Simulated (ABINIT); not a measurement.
**Beyond one shot: TlCl (Pm-3m)**

Aim: iterate the self-energy on TlCl (Pm-3m) and follow the gap from cycle to cycle.

Program: ABINIT 10.8.3. Level of theory: PBE and many-body steps on it, plane waves. Results are calculated unless marked as measured.

The database entry behind the starting cell differs from later determinations by our own check (0.1 to 0.3 % short, probably kX units), so it need not match the best structure at ambient conditions.

## (1) Starting point

The structure is cubic, space group Pm-3m (No. 221). The conventional cell has a = 3.834 Å, b = 3.834 Å, c = 3.834 Å, α = 90.00°, β = 90.00°, γ = 90.00°. Nearest to Tl lie 8 Cl at 3.32 Å. Cl has 8 Tl at 3.32 Å nearest. Farther neighbours and most contacts between anions are not listed.

The cell and positions come from the Crystallography Open Database and are kept as given unless a step says otherwise. Spin-orbit coupling is left out unless a step names it.

## (2) Empty states on the mesh, 4×4×4 mesh, 90 bands

This step: ABINIT 10.8.3; DFT, PBE, plane waves, norm-conserving pseudopotentials.

The sums over transitions need many empty states on a uniform mesh; this step solves for them.

Contents of run.abi:

```
acell 3*1.0 Angstrom
rprim 
  3.834000000000 0.000000000000 0.000000000000
  0.000000000000 3.834000000000 0.000000000000
  0.000000000000 0.000000000000 3.834000000000
ntypat 2
znucl 81 17
natom 2
typat 1 2
xred 
  0.000000000000 0.000000000000 0.000000000000
  0.500000000000 0.500000000000 0.500000000000
pp_dirpath "pseudos"
pseudos "Tl.upf, Cl.upf"
ecut 34
ngkpt 4 4 4
nshiftk 1
shiftk 0 0 0
kptopt 1
chksymbreak 0
iscf -2
irdden 1
istwfk *1
nband 90
nbdbuf 8
tolwfr 1e-09
nstep 60
prtvol 0
indata_prefix "in"
outdata_prefix "out"
tmpdata_prefix "tmp"
```

The run is started by

```sh
$ OMP_NUM_THREADS=1 mpirun -n 8 abinit run.abi > log
```

Numbers of over 12 decimals in the logs are rounded to 6 here.

Log:

```text
.Version 10.8.3 of ABINIT. v10.8.2 released Aug 2026.

 Symmetries : space group Pm -3 m (#221); Bravais cP (primitive cubic)
[... echo of the input left out ...]
== DATASET  1 ==================================================================
-   mpi_nproc: 8, omp_nthreads: 1 (-1 if OMP is not activated)
-    --> not optimal distribution: autoparal keyword recommended in input file <--

--- !DatasetInfo
iteration_state: {dtset: 1, }
dimensions: {natom: 2, nkpt: 10, mband: 90, nsppol: 1, nspinor: 1, nspden: 1, mpw: 3695, }
cutoff_energies: {ecut:  34.0, pawecutdg:  -1.0, }
[...]
2.07230    2.17473    2.17473    2.17473    2.18606    2.18606    2.18606    2.18952
   2.18952    2.18952    2.25297    2.25297    2.30168    2.30168    2.31705    2.31705
   2.31705    2.56797
 prteigrs : prtvol=0 or 1, do not print more k-points.

== END DATASET(S) ==============================================================
================================================================================

 -outvars: echo values of variables after computation  --------
            nband          90
             nkpt          10
          spgroup         221
 [... the other variables as echoed above ...]

 Calculation completed.
```

It took 14 s on 8 MPI ranks of Arm Neoverse V2, shared host; peak memory 0.53 GiB.

This step gave:

| Property | Result |
| --- | --- |
| gap | 2.082 eV |
| k of the valence top | 0.5, 0, 0 |
| k of the conduction bottom | 0.5, 0, 0 |
| least direct gap | 2.082 eV |
| k points computed | 10 |
| lowest point of the top converged band, above the valence top | 55.4527 eV |

On this mesh the gap is 2.082 eV.

The density comes from a self-consistent run that is not shown.

## (3) Screening, 4×4×4 mesh, 82 bands, screening to 130.6 eV

The RPA dielectric matrix is built and inverted for each q.

This step: RPA screening on PBE, plane waves, norm-conserving pseudopotentials.

Edit run.abi of step 2 so:

```diff
@@ -20,10 +20,11 @@
 chksymbreak 0
-iscf -2
-irdden 1
 istwfk *1
-nband 90
-nbdbuf 8
-tolwfr 1e-09
-nstep 60
-prtvol 0
+occopt 1
+irdwfk 1
+optdriver 3
+nband 82
+ecuteps 4.8
+inclvkb 2
+awtr 1
+symchi 1
 indata_prefix "in"
```

Log:

```text
.Version 10.8.3 of ABINIT. v10.8.2 released Aug 2026.

 Symmetries : space group Pm -3 m (#221); Bravais cP (primitive cubic)
[... echo of the input left out ...]
== DATASET  1 ==================================================================
-   mpi_nproc: 8, omp_nthreads: 1 (-1 if OMP is not activated)

--- !DatasetInfo
iteration_state: {dtset: 1, }
dimensions: {natom: 2, nkpt: 10, mband: 82, nsppol: 1, nspinor: 1, nspden: 1, mpw: 3695, }
cutoff_energies: {ecut:  34.0, pawecutdg:  -1.0, }
electrons: {nelect:   2.80000000E+01, charge:   0.00000000E+00, occopt:   1.00000000E+00, tsmear:   1.00000000E-02, }

 SCREENING: Calculation of the susceptibility and dielectric matrices

 Based on a program developped by R.W. Godby, V. Olevano, G. Onida, and L. Reining.
 Incorporated in ABINIT by V. Olevano, G.-M. Rignanese, and M. Torrent.
.Using double precision arithmetic ; gwpc =  8

[... cell and pseudopotentials left out ...]
--------------------------------------------------------------------------------

 ==== K-mesh for the wavefunctions ====
 Number of points in the irreducible wedge :    10
[... list of points left out ...]
 Together with 48 symmetry operations and time-reversal symmetry
 yields    64 points in the full Brillouin Zone.

 ==== Q-mesh for the screening function ====
 Number of points in the irreducible wedge :    10
[... list of points left out ...]
 Together with 48 symmetry operations and time-reversal symmetry
 yields    64 points in the full Brillouin Zone.

 setmesh: FFT mesh size selected  =    25x   25x   25
          total number of points  =        15625

 vcoul_init : cutoff-mode = AUXILIARY_FUNCTION
 q-points for optical limit:   1
     1)      0.000010    0.000020    0.000030

- screening: taking advantage of time-reversal symmetry
- Maximum band index for partially occupied states nbvw = 14
- Remaining bands to be divided among processors   nbcw = 68
- Number of bands treated by each node ~8

 Number of electrons calculated from density =   28.0000; Expected =   28.0000
 average of density, n =  0.073622
 r_s =    1.4801
 omega_plasma =   26.1733 [eV]

 calculating chi0 at frequencies [eV] :
  1    0.000000E+00    0.000000E+00
  2    0.000000E+00    2.617328E+01

--------------------------------------------------------------------------------
  q-point number  1        q = ( 0.000000, 0.000000, 0.000000) [r.l.u.]
--------------------------------------------------------------------------------
[... chi0 elements left out ...]
 For q-point:  0.000010 0.000020 0.000030
  dielectric constant =   5.5091
  dielectric constant without local fields =   6.4495

  Average fulfillment of the sum rule on Im[epsilon] for q-point    1 :     61.67  [%]
[... wings left out ...]
  q-point number  2        q = ( 0.250000, 0.000000, 0.000000) [r.l.u.]
--------------------------------------------------------------------------------
[... chi0 elements left out ...]
  Average fulfillment of the sum rule on Im[epsilon] for q-point    2 :     78.57  [%]

 [... 8 further q-points ...]
```

The job ended after 10 s (8 MPI ranks; peak memory 1.2 GiB; 80 s of CPU time).

Numbers from this step:

```
ε∞ with local fields, on this mesh, along the program's q direction : 5.509
the same without local fields                                       : 6.449
plasma frequency                                                    : 26.17 eV
plane waves in the screening matrix                                 : 179
```

Local fields lower ε∞ by 15 %. On a Γ-centred mesh this coarse the value itself is usually too large, while a short band sum pulls it down.

## (4) G0W0

The self-energy is evaluated for the states that the input lists, and the levels follow from it, in one-shot runs by the linearised quasiparticle equation.

This step: G0W0 on PBE, plane waves, norm-conserving pseudopotentials.

Edit run.abi of step 3 so:

```diff
@@ -23,8 +23,17 @@
 irdwfk 1
-optdriver 3
+optdriver 4
 nband 82
+gwcalctyp 0
+ecutsigx 34
+symsigma 1
+nkptgw 2
+kptgw 
+  0.5000000000 0.0000000000 0.0000000000
+  0.0000000000 0.0000000000 0.0000000000
+bdgw 
+  12 17
+  12 16
 ecuteps 4.8
-inclvkb 2
-awtr 1
-symchi 1
+irdscr 1
+ppmodel 1
 indata_prefix "in"
```

Log:

```text
.Version 10.8.3 of ABINIT. v10.8.2 released Aug 2026.

 Symmetries : space group Pm -3 m (#221); Bravais cP (primitive cubic)
[... echo of the input left out ...]
== DATASET  1 ==================================================================
-   mpi_nproc: 8, omp_nthreads: 1 (-1 if OMP is not activated)

--- !DatasetInfo
iteration_state: {dtset: 1, }
dimensions: {natom: 2, nkpt: 10, mband: 82, nsppol: 1, nspinor: 1, nspden: 1, mpw: 3695, }
cutoff_energies: {ecut:  34.0, pawecutdg:  -1.0, }
electrons: {nelect:   2.80000000E+01, charge:   0.00000000E+00, occopt:   1.00000000E+00, tsmear:   1.00000000E-02, }

 SIGMA: Calculation of the GW corrections

 Based on a program developped by R.W. Godby, V. Olevano, G. Onida, and L. Reining.
 Incorporated in ABINIT by V. Olevano, G.-M. Rignanese, and M. Torrent.
.Using double precision arithmetic ; gwpc =  8

[... cell and pseudopotentials left out ...]
--------------------------------------------------------------------------------

 ==== K-mesh for the wavefunctions ====
 Number of points in the irreducible wedge :    10
[... list of points left out ...]
 Together with 48 symmetry operations and time-reversal symmetry
 yields    64 points in the full Brillouin Zone.

 ==== Q-mesh for screening function ====
 Number of points in the irreducible wedge :    10
[... list of points left out ...]
 Together with 48 symmetry operations and time-reversal symmetry
 yields    64 points in the full Brillouin Zone.

 vcoul_init : cutoff-mode = AUXILIARY_FUNCTION
 q-points for optical limit:   1
     1)      0.000010    0.000020    0.000030
 setmesh: FFT mesh size selected  =    40x   40x   40
          total number of points  =        64000

 Number of electrons calculated from density =   28.0000; Expected =   28.0000
 average of density, n =  0.073622
 r_s =    1.4801
 omega_plasma =   26.1733 [eV]

 === KS Band Gaps ===
  >>>> For spin  1
   Minimum direct gap =   2.0816 [eV], located at k-point      :   0.5000  0.0000  0.0000
   Fundamental gap    =   2.0816 [eV], Top of valence bands at :   0.5000  0.0000  0.0000
                                       Bottom of conduction at :   0.5000  0.0000  0.0000
 SIGMA fundamental parameters:
 PLASMON POLE MODEL  1
 number of plane-waves for SigmaX                 3695
 number of plane-waves for SigmaC and W            179
 number of plane-waves for wavefunctions          3695
 number of bands                                    82
 number of independent spin polarizations            1
 number of spinorial components                      1
 number of k-points in IBZ                          10
 number of q-points in IBZ                          10
 number of symmetry operations                      48
 number of k-points in BZ                           64
 number of q-points in BZ                           64
 number of frequencies for dSigma/dE                 9
 frequency step for dSigma/dE [eV]                0.25
 number of omega for Sigma on real axis              0
 max omega for Sigma on real axis  [eV]           0.00
 zcut for avoiding poles [eV]                     0.10

 EPSILON^-1 parameters (SCR file):
 dimension of the eps^-1 matrix on file            179
 dimension of the eps^-1 matrix used               179
 number of plane-waves for wavefunctions          3695
 number of bands                                    82
 number of q-points in IBZ                          10
 number of frequencies                               2
 number of real frequencies                          1
 number of imag frequencies                          1

 matrix elements of self-energy operator (all in [eV])

 Perturbative Calculation

--- !SelfEnergy_ee
iteration_state: {dtset: 1, }
kpoint     : [   0.500,    0.000,    0.000, ]
spin       : 1
KS_gap     :    2.082
QP_gap     :    3.218
Delta_QP_KS:    1.136
data: !SigmaeeData |
     Band     E0 <VxcDFT>   SigX SigC(E0)      Z dSigC/dE  Sig(E)    E-E0       E
       12   3.031 -14.475 -18.756   3.098   0.780  -0.282 -15.397  -0.922   2.109
       13   3.031 -14.475 -18.756   3.098   0.780  -0.282 -15.397  -0.922   2.109
       14   4.127 -14.751 -17.532   1.832   0.798  -0.253 -15.508  -0.757   3.370
       15   6.209  -9.276  -5.793  -3.028   0.834  -0.200  -8.897   0.379   6.588
       16  10.684 -10.266  -5.606  -3.676   0.827  -0.210  -9.453   0.813  11.497
       17  10.684 -10.266  -5.606  -3.676   0.827  -0.210  -9.453   0.813  11.497

--- !SelfEnergy_ee
iteration_state: {dtset: 1, }
kpoint     : [   0.000,    0.000,    0.000, ]
spin       : 1
KS_gap     :    9.325
QP_gap     :   10.723
Delta_QP_KS:    1.398
data: !SigmaeeData |
     Band     E0 <VxcDFT>   SigX SigC(E0)      Z dSigC/dE  Sig(E)    E-E0       E
       12   2.600 -13.758 -18.142   3.133   0.779  -0.283 -14.733  -0.975   1.625
       13   2.600 -13.758 -18.142   3.133   0.779  -0.283 -14.733  -0.975   1.625
       14   2.600 -13.758 -18.142   3.133   0.779  -0.283 -14.733  -0.975   1.625
       15  11.926  -8.940  -4.482  -3.948   0.828  -0.207  -8.518   0.422  12.348
       16  11.926  -8.940  -4.482  -3.948   0.828  -0.207  -8.518   0.422  12.348

== END DATASET(S) ==============================================================
================================================================================

 -outvars: echo values of variables after computation  --------
           etotal      0.0000000000E+00
            nband          82
             nkpt          10
          spgroup         221
 [... the other variables as echoed above ...]

 Calculation completed.
```

Elapsed: 4.8 s, on 8 MPI ranks; peak memory 0.97 GiB.

Numbers from this step:

```
G0W0 gap on the points computed              : 3.218 eV
starting gap on the mesh                     : 2.082 eV
k of the valence top                         : 0.5, 0, 0
k of the conduction bottom                   : 0.5, 0, 0
Z at the valence top                         : 0.798
Z at the conduction bottom                   : 0.834
least direct G0W0 gap on the computed points : 3.218 eV
```

The gap on the mesh goes from 2.08 eV to 3.22 eV, a correction of +1.14 eV.

## (5) evGW0, cycle 1

This step: evGW0 on PBE, plane waves, norm-conserving pseudopotentials.

Edit run.abi of step 4 so:

```diff
@@ -25,12 +25,28 @@
 nband 82
-gwcalctyp 0
+gwcalctyp 10
 ecutsigx 34
 symsigma 1
-nkptgw 2
+nkptgw 10
 kptgw 
+  0.0000000000 0.0000000000 0.0000000000
+  0.2500000000 0.0000000000 0.0000000000
   0.5000000000 0.0000000000 0.0000000000
-  0.0000000000 0.0000000000 0.0000000000
+  0.2500000000 0.2500000000 0.0000000000
+  0.5000000000 0.2500000000 0.0000000000
+  0.5000000000 0.5000000000 0.0000000000
+  0.2500000000 0.2500000000 0.2500000000
+  0.5000000000 0.2500000000 0.2500000000
+  0.5000000000 0.5000000000 0.2500000000
+  0.5000000000 0.5000000000 0.5000000000
 bdgw 
-  12 17
-  12 16
+  11 20
+  11 20
+  11 20
+  11 20
+  11 20
+  11 20
+  11 20
+  11 20
+  11 20
+  11 20
 ecuteps 4.8
```

Log:

```text
.Version 10.8.3 of ABINIT. v10.8.2 released Aug 2026.

 Symmetries : space group Pm -3 m (#221); Bravais cP (primitive cubic)
[... echo of the input left out ...]
== DATASET  1 ==================================================================
-   mpi_nproc: 8, omp_nthreads: 1 (-1 if OMP is not activated)

--- !DatasetInfo
iteration_state: {dtset: 1, }
dimensions: {natom: 2, nkpt: 10, mband: 82, nsppol: 1, nspinor: 1, nspden: 1, mpw: 3695, }
cutoff_energies: {ecut:  34.0, pawecutdg:  -1.0, }
electrons: {nelect:   2.80000000E+01, charge:   0.00000000E+00, occopt:   1.00000000E+00, tsmear:   1.00000000E-02, }

 SIGMA: Calculation of the GW corrections

 Based on a program developped by R.W. Godby, V. Olevano, G. Onida, and L. Reining.
 Incorporated in ABINIT by V. Olevano, G.-M. Rignanese, and M. Torrent.
.Using double precision arithmetic ; gwpc =  8

[... cell and pseudopotentials left out ...]
--------------------------------------------------------------------------------

 ==== K-mesh for the wavefunctions ====
 Number of points in the irreducible wedge :    10
[... list of points left out ...]
 Together with 48 symmetry operations and time-reversal symmetry
 yields    64 points in the full Brillouin Zone.

 ==== Q-mesh for screening function ====
 Number of points in the irreducible wedge :    10
[... list of points left out ...]
 Together with 48 symmetry operations and time-reversal symmetry
 yields    64 points in the full Brillouin Zone.

 vcoul_init : cutoff-mode = AUXILIARY_FUNCTION
 q-points for optical limit:   1
     1)      0.000010    0.000020    0.000030
 setmesh: FFT mesh size selected  =    40x   40x   40
          total number of points  =        64000

 Number of electrons calculated from density =   28.0000; Expected =   28.0000
[...]
spin       : 1
KS_gap     :    5.247
QP_gap     :    6.748
Delta_QP_KS:    1.501
data: !SigmaeeData |
     Band     E_DFT   <VxcDFT>   E(N-1)  <Hhartree>   SigX  SigC[E(N-1)]    Z     dSigC/dE  Sig[E(N)]  DeltaE  E(N)_pert E(N)_diago
[...]
--- !SelfEnergy_ee
iteration_state: {dtset: 1, }
kpoint     : [   0.500,    0.500,    0.500, ]
spin       : 1
KS_gap     :    4.557
QP_gap     :    6.014
Delta_QP_KS:    1.457
data: !SigmaeeData |
     Band     E_DFT   <VxcDFT>   E(N-1)  <Hhartree>   SigX  SigC[E(N-1)]    Z     dSigC/dE  Sig[E(N)]  DeltaE  E(N)_pert E(N)_diago
[...]
19    16.964   -10.446    16.964    27.410    -4.868    -4.979     0.788    -0.269    -9.974     0.472    17.436    17.563
       20    16.964   -10.446    16.964    27.410    -4.868    -4.979     0.788    -0.269    -9.974     0.472    17.436    17.563

 New Fermi energy :        1.808533E-01 Ha ,    4.921269E+00 eV

 === QP Band Gaps ===
  >>>> For spin  1
   Minimum direct gap =   3.4846 [eV], located at k-point      :   0.5000  0.0000  0.0000
   Fundamental gap    =   3.4846 [eV], Top of valence bands at :   0.5000  0.0000  0.0000
                                       Bottom of conduction at :   0.5000  0.0000  0.0000

 writing QP data on file : out_QPS

 Convergence of QP corrections
 >>>>> For spin  1 <<<<<
.  kptgw no:  1; Maximum DeltaE = (   0.000   0.000) for band index:  1
.  kptgw no:  2; Maximum DeltaE = (  -1.178   0.000) for band index:  1
.  kptgw no:  3; Maximum DeltaE = (  -1.270   0.001) for band index:  1
[...]
.  kptgw no:  9; Maximum DeltaE = (  -0.984   0.000) for band index:  3
.  kptgw no: 10; Maximum DeltaE = (  -1.064   0.000) for band index:  2

== END DATASET(S) ==============================================================
================================================================================

 -outvars: echo values of variables after computation  --------
           etotal      0.0000000000E+00
            nband          82
             nkpt          10
          spgroup         221
 [... the other variables as echoed above ...]

 Calculation completed.
```

Run time: 38 s. Hardware: 8 MPI ranks; peak memory 2.1 GiB.

This step gave:

```
quasiparticle gap on the mesh                         : 3.485 eV
gap of the density functional on the mesh             : 2.082 eV
k of the valence top                                  : 0.5, 0, 0
k of the conduction bottom                            : 0.5, 0, 0
Z at the valence top                                  : 0.798
Z at the conduction bottom                            : 0.834
least direct quasiparticle gap on the computed points : 3.485 eV
```

Against G0W0 in ABINIT (4×4×4 mesh, 82 bands, screening to 130.6 eV, Godby-Needs plasmon pole), the gap moves by +0.267 eV. This first cycle still uses the starting levels; it takes the full correction, at all points of the mesh, and its linearised value is 3.218 eV.

## (6) evGW0, cycle 2

The corrected levels of the last cycle go back in.

Edit run.abi of step 5 so:

```diff
@@ -54,2 +54,3 @@
 ppmodel 1
+irdqps 1
 indata_prefix "in"
```

Log:

```text
.Version 10.8.3 of ABINIT. v10.8.2 released Aug 2026.

 Symmetries : space group Pm -3 m (#221); Bravais cP (primitive cubic)
[... echo of the input left out ...]
== DATASET  1 ==================================================================
-   mpi_nproc: 8, omp_nthreads: 1 (-1 if OMP is not activated)

--- !DatasetInfo
iteration_state: {dtset: 1, }
dimensions: {natom: 2, nkpt: 10, mband: 82, nsppol: 1, nspinor: 1, nspden: 1, mpw: 3695, }
cutoff_energies: {ecut:  34.0, pawecutdg:  -1.0, }
[...]
.  kptgw no:  3; Maximum DeltaE = (  -0.016   0.002) for band index: 10
[...]
.  kptgw no:  9; Maximum DeltaE = (   0.076   0.000) for band index:  3
.  kptgw no: 10; Maximum DeltaE = (   0.090   0.000) for band index:  3

== END DATASET(S) ==============================================================
================================================================================

 -outvars: echo values of variables after computation  --------
           etotal      0.0000000000E+00
            nband          82
             nkpt          10
          spgroup         221
 [... the other variables as echoed above ...]

 Calculation completed.
```

It took 38 s on 8 MPI ranks; peak memory 2 GiB; 5.1 min of CPU time.

Numbers from this step:

```
quasiparticle gap on the mesh                         : 3.382 eV
gap of the density functional on the mesh             : 2.082 eV
k of the valence top                                  : 0.5, 0, 0
k of the conduction bottom                            : 0.5, 0, 0
least direct quasiparticle gap on the computed points : 3.382 eV
```

Against the cycle before, the gap moves by −0.103 eV.

(Continued in part 2 of 3.)

[Paths, hosts, dates, memory and timing lines, banners, echoed tables and standing remarks are left out of the program output.]

[Logs are printed without paths, hosts, clocks, repeated set-up lines and the standing remarks that a program may print on its own settings, such as how far it seeks lower states.]

[Runs of the session that timed out or met a known fault of the program may be left out.]

[Hosts, paths, dates, database ids (printed as entryN), source tags and the programs' standing remarks are cut or masked in the printed files.]

[G0W0 gaps are taken among the corrected bands and points alone; a level outside them can change the order at an edge.]

[Where the unnamed code stands beside ABINIT at settings called matched, ABINIT's density can come from a denser mesh and the files from another edition; pairs whose starting gaps differed by over 0.03 eV were left out, so agreement reads better than it is.]
